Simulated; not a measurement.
# KI (Fm-3m): the gap up the ladder of methods, part 2 of 2

Aim: the gap of KI (Fm-3m) at several levels of theory on one structure, with the time that each takes.

Density functionals, hybrids and G0W0, plane waves, PAW. Known limits of the many-body steps: finite bands, screening cutoff and k mesh; no spin-orbit coupling in G0W0.

So far. Step 7 (PBE0 on the 4×4×4 mesh): Over mesh and listed points the gap is 5.656 eV, direct, at k = Γ. PBE0 against HSE06: 5.656 − 4.966 = +0.690 eV, with the same mesh, files and cutoff, and both edges at the same k points. Step 8 (DDH-PBE0 on the 4×4×4 mesh): Over mesh and listed points the gap is 6.332 eV, direct, at k = Γ. DDH-PBE0 against PBE0: 6.332 − 5.656 = +0.676 eV, with the same mesh, files and cutoff, and both edges at the same k points.

In doubt: masses and optical values from hybrid runs of this build are listed as unsure (step 10), which bears on the screening that GW takes from such a start.

### 9. G0W0@PBE, 4×4×4 mesh, 566 empty bands, screening to 200 eV

G0W0 replaces the xc potential by a self-energy built once from the orbitals of the start. Levels are corrected in the window of bands that the input names, at points of the mesh.

This step: G0W0 on PBE, plane waves, PAW.

input.yaml

```yaml
crystal:
  lattice:
    - [0.0, 3.532775, 3.532775]
    - [3.532775, 0.0, 3.532775]
    - [3.532775, 3.532775, 0.0]
  atoms:
    - { symbol: K, position: [0.0, 0.0, 0.0] }
    - { symbol: I, position: [0.5, 0.5, 0.5] }
kpoints:
  mp_grid: { grid: [4, 4, 4] }
hamiltonian:
  xc: pbe
scf:
  occupations: { method: fixed }
gw:
  n_empty_bands: 566
  ecut_chi: 200.0
  qp_bands: [v2, c2]
  qp_kpoints: band_edges
  screening: { model: contour_deformation }
```

Run with:

```
$ dft run input.yaml --threads 3 --pin off --max-ram 92160MiB --backend cuda --events-out ev --progress --plain --runs-dir out --devices 1 --max-vram 13GiB
```

Numbers of over 12 decimals in the logs are rounded to 6 here.

Output:

```text
GPUs: using 1 of 1 available (devices: 1).
[...]
GPU FFT provider: cuFFT
GPU libraries: cuBLAS 13.8.2, cuFFT 12.4.0, cuSOLVER 12.3.4
Crystal: 2 atoms, lattice volume = 88.182 Å³
Basis set: ecut = 420 eV, 1759 PW (Γ)
Bands: 17, of which v1, the nominal top of the filled ones, is band 13 counted from 1 (12 counted from 0)
Symmetry: 48 space group operations
[...]
k-points: 8 of 64
[...]
1    15      8.8465    -4.3116    -3.3993    -8.4588  0.8299     9.6018     9.5944  root
[...]
7    12      1.5417   -16.3903     1.5922   -12.9402  0.7948    -0.3778    -0.3163  root
     7    13      1.6690   -16.4223     1.5188   -13.0755  0.7953    -0.2169    -0.1590  root
     7    14      8.7387    -4.0658    -3.3325    -8.1132  0.8310     9.4603     9.4536  root
     7    15      8.7387    -4.0658    -3.3325    -8.1132  0.8310     9.4603     9.4536  root
[key lines of the parts left out:]
SCF converged after 6 iterations
Free energy (F): -9053.689078 eV
Fermi energy:    2.267639 eV
```

The job ended after 26 s (1 × NVIDIA H100 80GB HBM3 (shared by 6 runs) with 3 threads of AMD EPYC 7R13 (Zen 3), shared host; peak memory 1.6 GiB; 26 s of CPU time).

Numbers from this step:

```yaml
bands_summed: 579
rpa_eps_infinity_on_this_mesh_eigenvalues: 2.638, 2.638, 2.638
plane_waves_in_the_screening_matrix: 537
g0w0_gap_over_the_corrected_points: 6.147 eV
k_of_the_valence_top: 0, 0, 0
k_of_the_conduction_bottom: 0, 0, 0
starting_gap_on_the_mesh: 3.967 eV
z_at_the_valence_top: 0.7998
z_at_the_conduction_bottom: 0.8462
least_direct_g0w0_gap_over_the_corrected_points: 6.147 eV
```

Over all 8 irreducible mesh points the G0W0 gap is 6.147 eV, direct, at k = Γ. The PBE gap of this run on the mesh is 3.967 eV. The two states that bound the G0W0 gap lie that far apart at the start, so the correction of the gap is 6.147 − 3.967 = +2.180 eV.

### 10. G0W0@HSE06, 4×4×4 mesh, 263 empty bands, screening to 120 eV

This step: G0W0 on HSE06, plane waves, PAW.

input.yaml, as its differences from that of step 9:

```diff
@@ -11,3 +11,3 @@
 hamiltonian:
-  xc: pbe
+  xc: hse06
 scf:
@@ -15,4 +15,4 @@
 gw:
-  n_empty_bands: 566
-  ecut_chi: 200.0
+  n_empty_bands: 263
+  ecut_chi: 120
   qp_bands: [v2, c2]
```

Output:

```text
GPUs: using 1 of 1 available (devices: 1).
[...]
GPU FFT provider: cuFFT
GPU libraries: cuBLAS 13.8.2, cuFFT 12.4.0, cuSOLVER 12.3.4
Crystal: 2 atoms, lattice volume = 88.182 Å³
Basis set: ecut = 420 eV, 1759 PW (Γ)
Bands: 17, of which v1, the nominal top of the filled ones, is band 13 counted from 1 (12 counted from 0)
Symmetry: 48 space group operations
[...]
k-points: 8 of 64
[...]
1    14      7.6203    -4.3764    -2.9511    -7.7651  0.8612     8.0594     8.0579  root
     1    15      9.2174    -4.0187    -3.0775    -7.6993  0.8532     9.8239     9.8204  root
[...]
7    12      0.7747   -16.4573     1.4055   -13.7784  0.8227    -0.5175    -0.4987  root
     7    13      0.9221   -16.4918     1.3469   -13.8909  0.8232    -0.3496    -0.3318  root
     7    14      9.0858    -3.8019    -3.0201    -7.4036  0.8542     9.6706     9.6674  root
     7    15      9.0858    -3.8019    -3.0201    -7.4036  0.8542     9.6706     9.6674  root
[key lines of the parts left out:]
Free energy (F): -9059.425834 eV
Fermi energy:    1.550692 eV
```

Wall time 27 s (1 × NVIDIA H100 80GB HBM3 (shared by 6 runs) with 3 threads); peak memory 1.3 GiB; 28 s of CPU time.

This step gave:

| Item | Value |
| --- | --- |
| bands summed | 276 |
| RPA ε∞ on this mesh (eigenvalues) | 2.375, 2.375, 2.375 |
| plane waves in the screening matrix | 259 |
| G0W0 gap over the corrected points | 6.557 eV |
| k of the valence top | 0, 0, 0 |
| k of the conduction bottom | 0, 0, 0 |
| starting gap on the mesh | 4.966 eV |
| Z at the valence top | 0.8268 |
| Z at the conduction bottom | 0.8663 |
| least direct G0W0 gap over the corrected points | 6.557 eV |

Over all 8 irreducible mesh points the G0W0 gap is 6.557 eV, direct, at k = Γ. The HSE06 gap of this run on the mesh is 4.966 eV. The two states that bound the G0W0 gap lie that far apart at the start, so the correction of the gap is 6.557 − 4.966 = +1.591 eV. G0W0@HSE06 against G0W0@PBE with 276 bands (a further run, in the table below): 6.557 − 6.080 = +0.477 eV, with the same mesh, files and cutoffs, and both edges at the same k points.

### 11. G0W0@LDA, 4×4×4 mesh, 263 empty bands, screening to 120 eV

This step: G0W0 on LDA, plane waves, PAW.

input.yaml, as its differences from that of step 10:

```diff
@@ -11,3 +11,3 @@
 hamiltonian:
-  xc: hse06
+  xc: lda
 scf:
```

Output:

```text
GPUs: using 1 of 1 available (devices: 1).
[...]
GPU FFT provider: cuFFT
GPU libraries: cuBLAS 13.8.2, cuFFT 12.4.0, cuSOLVER 12.3.4
Crystal: 2 atoms, lattice volume = 88.182 Å³
Basis set: ecut = 420 eV, 1759 PW (Γ)
Bands: 17, of which v1, the nominal top of the filled ones, is band 13 counted from 1 (12 counted from 0)
Symmetry: 48 space group operations
[...]
k-points: 8 of 64
[...]
1    15      8.3421    -4.3120    -3.4751    -8.8953  0.8231     9.4691     9.4503  root
[...]
7    12      1.2421   -16.3508     1.7074   -13.1898  0.7875    -0.2499    -0.2116  root
     7    13      1.3710   -16.3755     1.6331   -13.3213  0.7881    -0.0862    -0.0500  root
     7    14      8.2401    -4.0973    -3.4182    -8.5847  0.8241     9.3267     9.3094  root
     7    15      8.2401    -4.0973    -3.4182    -8.5847  0.8241     9.3267     9.3094  root
[key lines of the parts left out:]
SCF converged after 6 iterations
Free energy (F): -8855.055087 eV
Fermi energy:    1.999737 eV
```

Elapsed: 10 s, on 1 × NVIDIA H100 80GB HBM3 (shared by 6 runs) with 3 threads; peak memory 1.2 GiB.

This step gave:

| Quantity | Value |
| --- | --- |
| bands summed | 276 |
| RPA ε∞ on this mesh (eigenvalues) | 2.784, 2.784, 2.784 |
| plane waves in the screening matrix | 259 |
| G0W0 gap over the corrected points | 5.883 eV |
| k of the valence top | 0, 0, 0 |
| k of the conduction bottom | 0, 0, 0 |
| starting gap on the mesh | 3.605 eV |
| Z at the valence top | 0.7934 |
| Z at the conduction bottom | 0.8407 |
| least direct G0W0 gap over the corrected points | 5.883 eV |

Over all 8 irreducible mesh points the G0W0 gap is 5.883 eV, direct, at k = Γ. The LDA gap of this run on the mesh is 3.605 eV. The two states that bound the G0W0 gap lie that far apart at the start, so the correction of the gap is 5.883 − 3.605 = +2.278 eV. G0W0@LDA against G0W0@HSE06 with 276 bands: 5.883 − 6.557 = −0.674 eV, with the same mesh, files and cutoffs, and both edges at the same k points.

### 12. Gap and time by level

Each gap is the least one over the points named; times are wall times on shared hosts, not benchmarks. A G0W0 time includes the run's own self-consistent start. Runs with listed points see these and the mesh alone, so an edge that moves elsewhere is missed. Rows marked * are further runs, not shown as steps, whose inputs differ from the G0W0 step on the same start in the columns given; solver thresholds can differ too.

```tsv
level	mesh	files, cutoff	bands summed, screening	points	gap (eV)	valence top	conduction bottom	least direct gap (eV)	time
LDA	6×6×6	soft_2 PAW, 420 eV	-	mesh and listed points	3.606	Γ	Γ	3.606	6.5 s
PBE	6×6×6	soft_2 PAW, 420 eV	-	mesh and path	3.967	Γ	Γ	3.967	8 s
PBE+SOC	6×6×6	soft_2 PAW, 420 eV	-	mesh and listed points	3.646	Γ	Γ	3.646	8.8 s
r2SCAN	6×6×6	soft_2 PAW, 500 eV	-	mesh and listed points	4.611	Γ	Γ	4.611	9.2 s
HSE06	4×4×4	soft_2 PAW, 420 eV	-	mesh and listed points	4.966	Γ	Γ	4.966	12 s
PBE0	4×4×4	soft_2 PAW, 420 eV	-	mesh and listed points	5.656	Γ	Γ	5.656	9.5 s
DDH-PBE0	4×4×4	soft_2 PAW, 420 eV	-	mesh and listed points	6.332	Γ	Γ	6.332	29 s
G0W0@PBE*	4×4×4	soft_2 PAW, 420 eV	106, 60 eV	all 8 irreducible mesh points	5.852	Γ	Γ	5.852	10 s
G0W0@PBE*	4×4×4	soft_2 PAW, 420 eV	276, 120 eV	all 8 irreducible mesh points	6.080	Γ	Γ	6.080	9.9 s
G0W0@PBE	4×4×4	soft_2 PAW, 420 eV	579, 200 eV	all 8 irreducible mesh points	6.147	Γ	Γ	6.147	26 s
G0W0@HSE06	4×4×4	soft_2 PAW, 420 eV	276, 120 eV	all 8 irreducible mesh points	6.557	Γ	Γ	6.557	27 s
G0W0@LDA	4×4×4	soft_2 PAW, 420 eV	276, 120 eV	all 8 irreducible mesh points	5.883	Γ	Γ	5.883	10 s
```

### 13. Outcome

| Property | Result |
| --- | --- |
| LDA, over mesh and listed points | 3.606 eV |
| PBE, over mesh and path | 3.967 eV |
| PBE+SOC, over mesh and listed points | 3.646 eV |
| r2SCAN, over mesh and listed points | 4.611 eV |
| HSE06, over mesh and listed points | 4.966 eV |
| PBE0, over mesh and listed points | 5.656 eV |
| DDH-PBE0, over mesh and listed points | 6.332 eV |
| G0W0@PBE (579 bands, 4×4×4), over all 8 irreducible mesh points | 6.147 eV |
| G0W0@HSE06, over all 8 irreducible mesh points | 6.557 eV |
| G0W0@LDA, over all 8 irreducible mesh points | 5.883 eV |
| known limits | finite bands, screening cutoff and k mesh; no spin-orbit coupling in G0W0 |

In words: The rows run from 3.606 eV (LDA) to 6.557 eV (G0W0@HSE06). They differ in mesh, plane-wave cutoff, bands and screening cutoff of G0W0 and the points over which the gap was sought as well as in level, so only pairs that share these are like for like. PBE against LDA: 3.967 − 3.606 = +0.361 eV, with the same mesh, files and cutoff, and both edges at the same k points. PBE+SOC against PBE: 3.646 − 3.967 = −0.321 eV, with the same mesh, set of files (read in its fully relativistic form for the spin-orbit run) and cutoff, and both edges at the same k points. The spin-orbit run sees mesh and listed points alone, so its gap is an upper bound: the coupling can move an edge off these points, and the change over the zone, its sign included where it is small, is not known. PBE0 against HSE06: 5.656 − 4.966 = +0.690 eV, with the same mesh, files and cutoff, and both edges at the same k points. DDH-PBE0 against PBE0: 6.332 − 5.656 = +0.676 eV, with the same mesh, files and cutoff, and both edges at the same k points. G0W0@HSE06 against G0W0@PBE with 276 bands: 6.557 − 6.080 = +0.477 eV, with the same mesh, files and cutoffs, and both edges at the same k points. G0W0@LDA against G0W0@HSE06 with 276 bands: 5.883 − 6.557 = −0.674 eV, with the same mesh, files and cutoffs, and both edges at the same k points. The dielectric-dependent hybrid took 0.348 of exact exchange, against 0.25 in PBE0. G0W0@PBE (579 bands, 4×4×4) moves the gap of its own start on the mesh by 6.147 − 3.967 = +2.180 eV, between the same two levels. Both edges that PBE shows over mesh and path lie at k points where levels were corrected. Levels at other points were not corrected, so a lower G0W0 gap elsewhere in the zone is not ruled out. G0W0@HSE06 moves the gap of its own start on the mesh by 6.557 − 4.966 = +1.591 eV, between the same two levels. Both edges that HSE06 shows over mesh and listed points lie at k points where levels were corrected. Levels at other points were not corrected, so a lower G0W0 gap elsewhere in the zone is not ruled out. G0W0@LDA moves the gap of its own start on the mesh by 5.883 − 3.605 = +2.278 eV, between the same two levels. Both edges that LDA shows over mesh and listed points lie at k points where levels were corrected. Levels at other points were not corrected, so a lower G0W0 gap elsewhere in the zone is not ruled out. What spin-orbit coupling does to the G0W0 levels was not computed, so no sum with the G0W0 gap is formed. For G0W0@PBE: from 106 bands and 60 eV to 579 bands and 200 eV the gap moves by 6.147 − 5.852 = +0.295 eV (rung by rung 5.852, 6.080, 6.147 eV); bands and screening cutoff rise together, so their parts are not told apart. A line in one over the bands through the two highest rungs gives 6.147 + (6.147 − 6.080) × 276 / (579 − 276) = 6.208 eV, and through the pair below 6.080 + (6.080 − 5.852) × 106 / (276 − 106) = 6.222 eV. The two agree within 0.03 eV and the same two states bound the gap in each rung, so 6.208 eV is taken as an estimate of the limit on this mesh. The other G0W0 rows are shown at one basis each (276 bands), so their distance from the limit is not known here. The G0W0 runs are scalar-relativistic. No pair of G0W0 runs that differ in the mesh alone is shown (4×4×4 is a supercell whose nearest images lie 20 Å apart), so the error from the mesh is not known here. G0W0@PBE runs of this series with other atomic data on the same mesh, not shown as steps, give 6.083 eV (hard PAW, 520 eV, 276 bands, screening to 120 eV; the table's row with the same empty bands and screening cutoff has 6.080 eV); where bands and cutoffs differ too, the part of the files is not isolated.

[Paths, hosts, dates, memory and timing lines, banners, echoed tables and standing remarks are left out of the program output.]

[Logs are printed without paths, hosts, clocks, repeated set-up lines and the standing remarks that a program may print on its own settings, such as how far it seeks lower states.]

[Runs of the session that timed out or met a known fault of the program may be left out.]

[Cells called generated may have been cut or substituted from an entry of the Crystallography Open Database or the Materials Project.]

[Hosts, paths, dates, database ids (printed as entryN), source tags and the programs' standing remarks are cut or masked in the printed files.]

[Where an RPA ε∞ is given, it is that of the G0W0 mesh and is not shown converged in it. Names of k-points follow the symmetry that the program found, which can be lower than the space group named. Band edges on a path are those of the sampled points; other points can move an edge, and change direct to indirect where valleys lie close.]

[Hybrid gaps are those of their k-mesh and are not shown converged in it.]
